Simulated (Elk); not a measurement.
**Magnetic state of LaMnSi2 from several starts**

Aim: find out whether LaMnSi2 carries moments, and which collinear order costs least.

Program: Elk 11.2.3 (patched build). Level of theory: PBE; all-electron APW+lo, Dirac cores, scalar-relativistic bands. Results are calculated unless marked as measured.

Most raw output is cut from this account.

**1. Set-up**

It takes space group Cmcm (No. 63, orthorhombic). The conventional cell has a = 4.191 Å, b = 17.680 Å, c = 4.073 Å, α = 90.00°, β = 90.00°, γ = 90.00°. Nearest to La lie 11 Si at 3.11 to 3.73 Å and 4 Mn at 3.28 to 3.30 Å. Mn has 4 Si at 2.33 to 2.42 Å and 4 Mn at 2.92 Å and 4 La at 3.28 to 3.30 Å nearest. Nearest to Si lie 3 Si at 2.46 to 2.58 Å and 6 La at 3.11 to 3.38 Å. Nearest to Si lie 4 Mn at 2.33 to 2.42 Å and 5 Si at 2.46 to 3.74 Å and 5 La at 3.24 to 3.73 Å. Farther neighbours are not listed.

**2. Start 1: ferro ++**

The parallel start comes first: it fits the smallest cell, keeps the most symmetry and shows whether parallel moments form.

The last three numbers of an atom's line are a seed field in its sphere. It points against the wanted moment and shrinks by the factor reducebf each loop.

elk.in

```
tasks
  0
  33
  73

xctype
  20

rgkmax
  7.0

nempty
  8

swidth
  0.001837

reducebf
  0.5

epsengy
  1e-05

maxscl
  100

lmaxi
  3

spinpol
  .true.

sppath
  './'

avec
  3.95992109415 -16.70517894169 0.00000000000
  3.95992109415 16.70517894169 0.00000000000
  0.00000000000 0.00000000000 7.69685450560

atoms
  3
  'La.in'
  2
  0.8948000000 0.1052000000 0.2500000000   0.000000 0.000000 0.000000
  0.1052000000 0.8948000000 0.7500000000   0.000000 0.000000 0.000000
  'Mn.in'
  2
  0.2522000000 0.7478000000 0.2500000000   0.000000 0.000000 -0.175000
  0.7478000000 0.2522000000 0.7500000000   0.000000 0.000000 -0.175000
  'Si.in'
  4
  0.5450000000 0.4550000000 0.2500000000   0.000000 0.000000 0.000000
  0.4550000000 0.5450000000 0.7500000000   0.000000 0.000000 0.000000
  0.6840000000 0.3160000000 0.2500000000   0.000000 0.000000 0.000000
  0.3160000000 0.6840000000 0.7500000000   0.000000 0.000000 0.000000

ngridk
  8 8 8

plot3d
  0 0 0
  1 0 0
  0 1 0
  0 0 1
  46 46 21
```

Run with:

```console
$ OMP_NUM_THREADS=16 elk
```

Wall time 8.1 min (16 threads of Arm Neoverse V2, shared host); peak memory 2.2 GiB.

Spin moment in the muffin-tin sphere by atom:

```tsv
atom	spin moment in the muffin-tin sphere (μB)
La1	-0.01
La2	-0.01
Mn3	1.76
Mn4	1.76
Si5	-0.01
Si6	-0.01
Si7	-0.07
Si8	-0.07
```

This step gave:

- density of states at the Fermi level: 3.606 states/eV/cell
- moment between the spheres: 0.07432 μB
- magnetization: 3.445 μB
- final state: ferromagnetic

After 25 cycles the largest moment stands at 1.76 μB.

**3. Order 2, typed as antiferro +-**

An opposed order shows whether the pairs that it reverses prefer unlike signs.

elk.in: that of step 2 with these lines changed.

```diff
@@ -2,4 +2,2 @@
   0
-  33
-  73
 
@@ -49,3 +47,3 @@
   0.2522000000 0.7478000000 0.2500000000   0.000000 0.000000 -0.175000
-  0.7478000000 0.2522000000 0.7500000000   0.000000 0.000000 -0.175000
+  0.7478000000 0.2522000000 0.7500000000   0.000000 0.000000 0.175000
   'Si.in'
@@ -59,8 +57 @@
   8 8 8
-
-plot3d
-  0 0 0
-  1 0 0
-  0 1 0
-  0 0 1
-  46 46 21
```

Run with:

```console
$ OMP_NUM_THREADS=16 elk
```

Elapsed: 7.9 min, on 16 threads; peak memory 2.2 GiB; 1.9 h of CPU time.

Spin moment in the muffin-tin sphere by atom:

```tsv
atom	spin moment in the muffin-tin sphere (μB)
La1	0.00
La2	0.00
Mn3	2.25
Mn4	-2.25
Si5	0.00
Si6	0.00
Si7	0.00
Si8	0.00
```

Numbers from this step:

* density of states at the Fermi level: 5.653 states/eV/cell
* moment between the spheres: 0 μB
* magnetization: 0 μB
* final state: antiferromagnetic

It lies 109 meV a seeded atom over the first start, and its largest moment is 2.25 μB against 1.76 μB.

**4. Order 3, typed as no spin polarisation**

This run holds no moments, which gives a state to set the others against.

elk.in: that of step 3 with these lines changed.

```diff
@@ -15,5 +15,2 @@
 
-reducebf
-  0.5
-
 epsengy
@@ -26,5 +23,2 @@
   3
-
-spinpol
-  .true.
 
@@ -46,4 +40,4 @@
   2
-  0.2522000000 0.7478000000 0.2500000000   0.000000 0.000000 -0.175000
-  0.7478000000 0.2522000000 0.7500000000   0.000000 0.000000 0.175000
+  0.2522000000 0.7478000000 0.2500000000   0.000000 0.000000 0.000000
+  0.7478000000 0.2522000000 0.7500000000   0.000000 0.000000 0.000000
   'Si.in'
```

Run with:

```console
$ OMP_NUM_THREADS=16 elk
```

Wall time 49 s (16 threads); peak memory 0.76 GiB.

Read from the output:

- density of states at the Fermi level: 8.993 states/eV/cell
- final state: non-magnetic (no spin polarisation)

It lies 225 meV a seeded atom over the first start.

**5. Energies of the orders**

These are free energies at a smearing of 0.05 eV, so its entropy term is in the differences. They are divided by the number of seeded atoms, so that cells of unlike size compare.

Orders:

```tsv
start	final state	typed order kept	energy over the lowest (meV a seeded atom)	largest sphere moment (μB)	net moment (μB a primitive cell)	DOS at the Fermi level (states/eV a primitive cell)	mesh matched	CPU time (s)
ferro ++	ferromagnetic	yes	0	1.764	3.445	3.606	yes	6827
antiferro +-	antiferromagnetic	yes	109	2.249	0	5.653	yes	6692
no spin polarisation	non-magnetic	-	225.3	0	0	8.993	yes	703.4
```

**6. Summary of results**

| Item | Value |
| --- | --- |
| lowest state found | ferromagnetic (typed ferro ++) |
| largest site moment | 1.76 μB |
| next state | antiferromagnetic, 109 meV a seeded atom higher |
| energy gained by spin polarisation | 225 meV a seeded atom |

**Reading.** The lowest state found is ferromagnetic, reached from the start ferro ++, with moments up to 1.76 μB. The next state costs 109 meV a seeded atom. This is the lowest of 3 finished starts, no proof of the ground state.

[Logs and program files are shortened in this print: banners, set-up blocks, solver, clock and traceback lines can be left out without a mark of their own.]

[Logs are printed without paths, hosts, clocks, repeated set-up lines and the standing remarks that a program may print on its own settings, such as how far it seeks lower states.]

[Hosts, paths, dates, database ids (printed as entryN), source tags and the programs' standing remarks are cut or masked in the printed files.]

[Where a cell is said to come from a database of computed structures, the database is the Materials Project.]
